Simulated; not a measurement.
# V_O (site 1) (−1) in a 72-atom cell of AlPO4 (P3_121), part 2 of 2

One charge state (−1) of a vacancy in AlPO4 (P3_121), run in a cell of 72 host atoms with 1 O taken out.

Plane-wave PAW DFT, PBEsol; relaxation and single points of a defect supercell at fixed charge in a uniform background.

So far: Starting point; Relaxing the atoms, PBEsol.

### 2. Relaxing the atoms, PBEsol (continued)

Level of this step: plane-wave PAW DFT, PBEsol; relaxation of all atoms of a defect supercell at fixed charge in a uniform background.

Relaxation path:

```csv
step,energy less that of the first step (eV),largest force component (eV/Å)
1,0.0000,4.7965
2,-1.9045,2.9661
3,-3.3158,0.5824
4,-3.5031,0.5026
5,-3.5865,0.2652
6,-3.6602,0.4094
7,-3.6953,0.2119
8,-3.7092,0.1690
9,-3.7227,0.0786
10,-3.7272,0.0928
11,-3.7304,0.0371
12,-3.7305,0.0458
13,-3.7314,0.0238
14,-3.7319,0.0099
```

The atoms that moved most (Å, from the sites as typed, ahead of the random displacement, the mean shift of all atoms taken out):

```csv
atom,dx,dy,dz,length
O30,0.397,-0.360,0.299,0.614
Al18,0.512,-0.212,0.078,0.560
O25,0.107,-0.332,-0.259,0.434
O28,-0.272,0.115,-0.181,0.346
O9,-0.209,0.226,0.015,0.309
O15,0.222,-0.062,0.078,0.244
Al37,-0.171,0.112,-0.093,0.225
O32,0.007,0.217,-0.054,0.223
```

The largest force component ends at 0.0099 eV/Å, within the tolerance of 0.02 eV/Å. The energy fell by 3.73 eV, counted from the randomly displaced start.

Neighbours of the ideal centre at the end:

```csv
atom,distance (Å)
Al18,1.369
P6,1.413
O9,2.233
O30,2.236
O12,2.632
O15,2.662
O17,2.686
O28,3.120
```

### 3. Levels and charges at this geometry

Defect states can disperse in a cell of this size, so the energy is taken again at a 2×2×2 shifted mesh, on the relaxed structure. This run also reports how far each state near the gap is spread, and the spin density at the nuclei.

The sampling is now a 2×2×2 shifted mesh.

Contents of qm1_M1.point/input.yaml:

```yaml
crystal:
  checkpoint: "../qm1_M1.relax.run"
  host: checkpoint
total_charge: -1
basis:
  ecutwfc: 420
  xc_grid: 2
hamiltonian:
  xc: pbesol
kpoints:
  mp_grid: { grid: [2, 2, 2], shift: [0.5, 0.5, 0.5] }
magnetization:
  spin_polarized: true
  initial_magnetization: 1
  spin_locking: { lock_magnetization: hard }
scf:
  occupations: { method: fermi_dirac, width: 0.01 }
  max_iter: 100
output:
  forces: true
  eigenvalues: true
  charged_corrections:
    epsilon: [2.41, 2.41, 2.45]
    static_epsilon: 4.71
    defect_position: [0.29277, 0.421418, 0.449534]
  eigenstates: { localisation: true }
  populations: true
  efg: {}
  band_densities: [{ bands: [v1, v1] }, { bands: [c1, c1] }]
  write_density: true
  write_potential: true
  volumetric_format: npy
checkpoint:
  read: "../qm1_M1.relax.run"
  write: "../qm1_M1.point.run"
  compress: false
  write_wavefunctions: false
  write_every: 100000
```

Run with:

```console
> dft run input.yaml --threads 4 --pin off --max-ram 7536MiB --backend cpu --events-out ev --progress --plain --runs-dir out
```

Numbers of over 12 decimals in the logs are rounded to 6 here.

What it wrote:

```text
[...]
crystal.checkpoint: the structure is that of <dir>, a `relax` run, at its step 14: its result, under pbesol at a charge of -1 e; 71 atoms read, 0 with a starting moment; crystal.structure_sha256 for this input is
[...]
Crystal: 71 atoms, lattice volume = 946.487 Å³
Basis set: ecut = 420 eV, 18493 PW (Γ), exchange–correlation on 144×144×150 points (8 copies of the dense FFT grid, shifted against one another)
Bands: 261, of which v1, the nominal top of the filled ones, is band 190 counted from 1 (189 counted from 0)
Symmetry: 1 space group operations
[...]
k-points: 4 of 8 (time reversal used)
[...]
Stability of the state it starts from, as read at its close in the collinear treatment: not read negative (Ritz values of 1 − χ₀K, real part plus size of imaginary part, from 1.0 to 1.2, by its mixing steps under no symmetry); [...]
Starting moments: Σ|m| = 1 μB on 71 of 71 sites; this step starts from the density that it was given
[...]
iter 1 solved again at ethr=9.27e-8 eV; its pass at ethr=3.10e-3 eV (dr2=3.51e-4 eV) is discarded
[...]
SCF iter   7: F=-41595.116939 eV  HF=-41595.116939 eV  |F-HF|=8.44e-10  |Δ(HF+E_count)|=   1.95e-8  Δρ=3.21e-7 (↑3.21e-7 ↓3.05e-7)  dr2=3.74e-9  dr2_m=3.80e-11  M=1.000 μB ∫|m|=1.051 μB  ethr=7.06e-12  ⟨swp⟩=10.1  Hψ=11242  notcnv=0
SCF 1 converged in 7 iterations: F = -41595.116939 eV  dr2 = 3.74e-9
[...]
SCF converged after 7 iterations
[...]
Magnetization: 1.0000 μB (190.0000 up, 189.0000 down)
Absolute magnetization: 1.0555 μB (∫|ρ↑−ρ↓|, with the PAW one-centre terms)
[...]
Per-site moments (μB) at R_I (Å): [(0.000422762, 0.706704), (-8.88112291125299e-5, 0.710777), (4.882005466448361e-5, 0.716400), [... 68 left out ...]
Free energy (F): -41595.116939 eV
[...]
Internal energy: -41595.116939 eV  (E = F + TS)
E sigma→0 (E₀):  -41595.116939 eV
Fermi energy:    7.377920 (↑ 7.456616, ↓ 5.498144) eV
[...]
--- Forces (eV/Å), atoms counted from 1 ---
  atom   1  Al    -0.00156202    -0.00167813    -0.01230407
  atom   2  Al    -0.01190627     0.00285760     0.01858779
  [... 3 atoms left out ...]
  atom   6  P      0.03493707    -0.01920232     0.01593036
  [... 2 atoms left out ...]
  atom   9  O     -0.00871320     0.00069575    -0.00920297
  [... 2 atoms left out ...]
  atom  12  O     -0.01054472     0.00825366     0.00779764
  [... 2 atoms left out ...]
  atom  15  O      0.00038846     0.00308101     0.02078596
  [... 1 atom left out ...]
  atom  17  O      0.00008324     0.01723459    -0.01809229
  atom  18  Al    -0.03291149     0.00601406    -0.01502437
  [... 4 atoms left out ...]
  atom  23  P     -0.00124605     0.01004435     0.00957581
  [... 4 atoms left out ...]
  atom  28  O      0.01631882     0.00088661     0.00862600
  [... 1 atom left out ...]
  atom  30  O      0.01121116    -0.01177574     0.00162045
  atom  31  O      0.00646618    -0.00092806    -0.00644342
  [... 40 atoms left out ...]
  max |Σ_I F_I| component: 7.32e-6 eV/Å
--- PAW observables at the nuclei: V_zz in 10²¹ V/m², potentials from the cell's mean, atoms counted from 1 ---
  [... 10 lines on atoms farther from the defect left out ...]
  atom   6  P  V_zz =   -11.015511   η = 0.1896   by run symmetry: allowed
            electrostatic potential = -1488.915261 V   contact ρ = 15959.981723 e/Å³   contact ρ_s (e/Å³): all electrons +3.298074, valence +3.212768
  [... 4 lines on atoms farther from the defect left out ...]
  atom   9  O  V_zz =   +10.050352   η = 0.1389   by run symmetry: allowed
[...]
atom  12  O  V_zz =   +10.315612   η = 0.1073   by run symmetry: allowed
[...]
atom  15  O  V_zz =   +10.206855   η = 0.2128   by run symmetry: allowed
[...]
atom  17  O  V_zz =    +8.573049   η = 0.2990   by run symmetry: allowed
[...]
atom  18  Al V_zz =    -2.023855   η = 0.5908   by run symmetry: allowed
[...]
atom  23  P  V_zz =    -1.266898   η = 0.9153   by run symmetry: allowed
[...]
atom  28  O  V_zz =    +9.683096   η = 0.2325   by run symmetry: allowed
[...]
atom  30  O  V_zz =   +10.665537   η = 0.1176   by run symmetry: allowed
[...]
atom  31  O  V_zz =   +10.449641   η = 0.1777   by run symmetry: allowed
[...]
--- Charged-cell corrections in eV (Makov–Payne, q = -1.000 e, ε = [2.410, 2.410, 2.450] of the electrons, 4.710 with the ions) ---
[...]
E_corr1          = +0.857489  (monopole, q²α_M/2ε̄L, of the cell on which ε is isotropic)
  F Makov-Payne    = n/a  (the rows are of the electrons' constant alone; dft place-levels tells what screens the charge)
[...]
--- Band table (eV; the first three rows and the last of 8) ---
[...]
[... further k-points left out ...]
--- Löwdin populations: 71 sites ---
  site symbol       q [e]    m [muB]
     0     Al      1.6416     0.0036
     1     Al      1.6462     0.0036
  [... 3 atoms left out ...]
     5      P      3.5054     0.1586
  [... 2 atoms left out ...]
     8      O      6.7911     0.0037
  [... 2 atoms left out ...]
    11      O      6.7939     0.0040
  [... 2 atoms left out ...]
    14      O      6.7752     0.0049
  [... 1 atom left out ...]
    16      O      6.7889     0.0571
    17     Al      2.2703     0.5855
  [... 4 atoms left out ...]
    22      P      2.7840     0.0041
  [... 4 atoms left out ...]
    27      O      6.7740     0.0440
  [... 1 atom left out ...]
    29      O      6.7758     0.0067
    30      O      6.7920     0.0000
  [... 40 atoms left out ...]
  spilling = 0.014679 (of n_electrons = 379.000000)
--- Band densities, each state counted as filled ---
  window                                       electrons  max residual (eV)  cut levels
  bands: [v1, v1]                    1.000000 + 1.000000             3.9e-4           0
  bands: [c1, c1]                    1.000000 + 1.000000             4.0e-4           0
```

The job ended after 2.6 min (4 threads of Arm Neoverse V2, shared host; peak memory 4.9 GiB; 9.5 min of CPU time).

The column dr2 measures how far the density is from self-consistency, as an energy; F and HF (Harris–Foulkes) agree once it is small.

Under PBEsol at a 2×2×2 shifted mesh the largest force component on this structure is 0.03 eV/Å.

From eigenstates.tsv, first k-point; energies on the run's zero. The participation number counts the atoms that a state is spread over, of 71; bands count from 0.

```csv
spin,band,energy (eV),occupation,participation,largest share on,share
down,183,1.832,1.00,33.6,O33,0.06
down,184,1.856,1.00,23.9,O28,0.09
down,185,1.947,1.00,14.1,O30,0.16
down,186,2.019,1.00,13.7,O30,0.16
down,187,2.352,1.00,4.0,O17,0.34
down,188,3.125,1.00,6.1,P6,0.31
down,189,8.016,0.00,7.6,Al18,0.31
down,190,8.372,0.00,55.1,Al18,0.05
down,191,8.935,0.00,55.5,O30,0.03
down,192,9.210,0.00,49.8,P6,0.04
down,193,9.235,0.00,47.3,P6,0.06
up,184,1.842,1.00,25.4,O15,0.07
up,185,1.936,1.00,14.2,O30,0.16
up,186,2.005,1.00,15.2,O30,0.15
up,187,2.321,1.00,4.2,O17,0.33
up,188,2.902,1.00,6.9,P6,0.27
up,189,6.887,1.00,4.6,Al18,0.42
up,190,8.280,0.00,57.0,Al18,0.05
up,191,8.841,0.00,36.8,Al18,0.08
up,192,9.083,0.00,39.4,P6,0.08
up,193,9.163,0.00,52.7,O16,0.04
up,194,9.331,0.00,57.2,P6,0.04
```

Under PBEsol at the first k-point of a 2×2×2 shifted mesh, the highest filled state is spin up, spread over 5 of 71 atoms, and the lowest empty one, 1.13 eV above it, is spin down, spread over 8 of 71 atoms.

Valence electrons by atom (Löwdin), nearest atoms first, with the excess over far atoms of the same element, which can also hold differences between inequivalent host sites (the log counts sites from 0):

```csv
atom,distance from the centre (Å),electrons,excess
Al18,1.37,2.270,0.651
P6,1.41,3.505,0.727
O9,2.23,6.791,-0.001
O30,2.24,6.776,-0.016
O12,2.63,6.794,0.002
O15,2.66,6.775,-0.017
O17,2.69,6.789,-0.003
O28,3.12,6.774,-0.018
```

The largest moments in the atoms' spheres: Al18 0.06, O17 0.05, O28 0.03, P6 0.03, O30 0.01, O15 0.01 μB.

Isotropic hyperfine couplings from the contact spin densities (Fermi contact term with core polarisation, no dipolar part), the largest:

```csv
atom,isotope,distance from the centre (Å),contact spin density (e/Å³),A (MHz)
Al18,27Al,1.37,5.89,1016.8
P6,31P,1.41,3.30,885.1
O28,17O,3.12,1.07,-96.4
O17,17O,2.69,0.429,-38.6
O51,17O,3.69,0.258,-23.1
P58,31P,4.21,0.0846,22.7
O30,17O,2.24,0.226,-20.3
O66,17O,3.65,0.222,-19.9
O32,17O,5.50,0.107,-9.7
O15,17O,2.66,0.104,-9.3
```

Spin density in the bc plane at fractional x = 0.293, through the centre, with atoms of Al and P and O within 0.45 Å of it.

Values in units of 1e-2 e/Å³, 13 rows by 16 columns, each cell a mean:
```
 0.0  0.0  0.0  0.0  0.0  0.0  0.0  0.1  0.0  0.0  0.0  0.0  0.0  0.0  0.0  0.0
 0.0  0.0  0.0  0.0  0.0  0.0  0.0  0.0  0.0  0.0  0.0  0.0  0.0  0.0  0.0  0.0
 0.0  0.0  0.0  0.0  0.0  0.0  0.0  0.0  0.0  0.0  0.0  0.0  0.0  0.0  0.0  0.0
 0.0  0.0  0.0  0.0  0.0  0.0  0.0  0.0  0.0  0.0  0.0  0.0  0.0  0.0  0.0  0.0
 0.0  0.0  0.0  0.0  0.0  0.0  0.1  0.0  0.0  0.0  0.0  0.0  0.0  0.0  0.0  0.0
 0.0  0.0  0.0  0.0  0.1  1.5  1.2  0.2  0.0  0.0  0.0  0.0  0.0  0.0  0.0  0.0
 0.0  0.0  0.0  0.0  0.0  0.8  0.7  0.0  0.1  0.0  0.0  0.0  0.0  0.0  0.0  0.0
 0.1  0.2  0.1  0.0 -0.2 -0.3  2.0  2.7  1.6  0.3  0.7  0.1  0.0  0.0  0.0  0.0
 0.0  0.1  0.1  0.1  0.9  3.8  8.7  3.6  1.1  0.3  0.0  0.0  0.0  0.0  0.0  0.0
 0.0  0.0  0.0  0.2  0.8  2.5  4.9  2.6  0.3  0.2  0.0  0.0  0.0  0.0  0.0  0.0
 0.0  0.0  0.0  0.1  0.3  0.6  0.7  0.2  0.3  0.2  0.2  0.1  0.0  0.0  0.0  0.0
 0.0  0.0  0.0  0.0  0.0  0.1  0.1  0.0  0.0  0.2  0.2  0.1  0.0  0.0  0.0  0.0
 0.0  0.0  0.0  0.0  0.0  0.0  0.0  0.0  0.0  0.0  0.0  0.0  0.0  0.0  0.0  0.0
```
Columns run along b (10.0 Å), rows up along c (11.0 Å). Atoms in or near the plane, at fractional coordinates: Al at (0.26, 0.00), P at (0.27, 0.50), O at (0.44, 0.93), Al at (0.48, 0.34), Al at (0.77, 0.00), P at (0.75, 0.50), O at (0.88, 0.43), O at (0.94, 0.93).

Valence density in the bc plane at fractional x = 0.293, through the centre, with atoms of Al and P and O within 0.45 Å of it. It is the smooth field of the valence electrons, not physical close to the nuclei.

Ten steps, logarithmic in the rise over the least value, from '0' (0.0 e/Å³) to '9' (6.7 e/Å³), each cell a mean:
```
5211232113689852122321135787
6433444224699964345543236999
6444554322578764456643225788
5444543211234544445432112455
5554321100013456543210000234
6764210000013577642100000124
7874200000012577641000000025
5653110000001355421000000013
2321111211000122211112110001
0000123333210000001234321000
0000124554321000012444432100
0001234544432101234443454431
1112344445542112456654578864
2224555444433223577654579985
2234554323333223566432468874
1123332111222112333211134442
3332211001122123321000001122
5543100000112245542000000013
5653100000011357763100000024
4543100000001257753100000013
2221111110000134432111110001
0000122221100011111122211000
0000122221111100001122211111
2100122112344421001221113343
```
Columns run along b (10.0 Å), rows up along c (11.0 Å). Atoms in or near the plane, at fractional coordinates: Al at (0.26, 0.00), P at (0.27, 0.50), O at (0.44, 0.93), Al at (0.48, 0.34), Al at (0.77, 0.00), P at (0.75, 0.50), O at (0.88, 0.43), O at (0.94, 0.93).

Electrostatic potential energy in the bc plane at fractional x = 0.293, through the centre, with atoms of Al and P and O within 0.45 Å of it. With pseudopotentials it is smooth inside the atoms' cores, unlike the true potential.

Ten even steps from '0' (-40 eV) to '9' (10 eV), each cell a mean:
```
8999975665631389999756656424
6889887667610068898876666100
4568788889852344677788888412
0037899999997400378999999974
1037999999998511479999999985
4358999999998743689999999987
4258999999999843699999999998
8789999999999988999999999999
9999999999999999999999999999
9999999888999999999887889999
9999997535799999998631268999
9999985000589999998300037999
9999985101689999987400032369
8889887656888778854764530028
6678889989876656777898872256
5558999999866775799999999875
5568999999975665799999999976
6679999999987667899999999987
7679999999999974479999999999
9899999999999985589999999999
9999999999999999999999999999
9999998878999999999988788999
9999986556799999999865557899
9999875675688999999756756899
```
Columns run along b (10.0 Å; values clipped at the 3rd and 97th percentile), rows up along c (11.0 Å). Atoms in or near the plane, at fractional coordinates: Al at (0.26, 0.00), P at (0.27, 0.50), O at (0.44, 0.93), Al at (0.48, 0.34), Al at (0.77, 0.00), P at (0.75, 0.50), O at (0.88, 0.43), O at (0.94, 0.93).

### 4. Results

```json
{
  "charge": "−1",
  "total moment": "1.00 μB, locked in the input",
  "energy gained in the first finished relaxation of this state as set up": "3.73 eV, from the randomly displaced start",
  "largest displacement from the ideal sites": "0.61 Å",
  "atoms nearest to the centre": "Al 1.37, P 1.41, O 2.23, O 2.24, O 2.63, O 2.66, O 2.69 Å",
  "highest filled state at the first k-point": "spin up, spread over 5 of 71 atoms",
  "lowest empty state at the first k-point": "1.13 eV above it, spin down, spread over 8 of 71 atoms",
  "largest contact hyperfine coupling": "1017 MHz (27Al, Al18)"
}
```

At charge −1 the cell relaxes by 3.73 eV from its start (a figure that depends in part on that start) in its first finished relaxation; after the last one (PBEsol) atoms stand up to 0.61 Å from the ideal sites; at the first k-point the highest filled state is spread over 5 of 71 atoms and the lowest empty one lies 1.13 eV above it. The energy fell by 3.732 eV from the randomly displaced start; against the sites as typed, O30 ends farthest off, by 0.61 Å, once the mean shift is taken out. Limits: PBEsol makes the gap too small and tends to spread out bound carriers.

[Logs are printed without paths, hosts, clocks, repeated set-up lines and the standing remarks that a program may print on its own settings, such as how far it seeks lower states.]

[Hosts, paths, dates, database ids (printed as entryN), source tags and the programs' standing remarks are cut or masked in the printed files.]

[A defect's name tells the site on which it was built; relaxed atoms can leave that site.]

[For some hosts the program warned that the k-mesh of the response run may be too coarse for force constants and the static dielectric constant; such warnings are not shown here.]
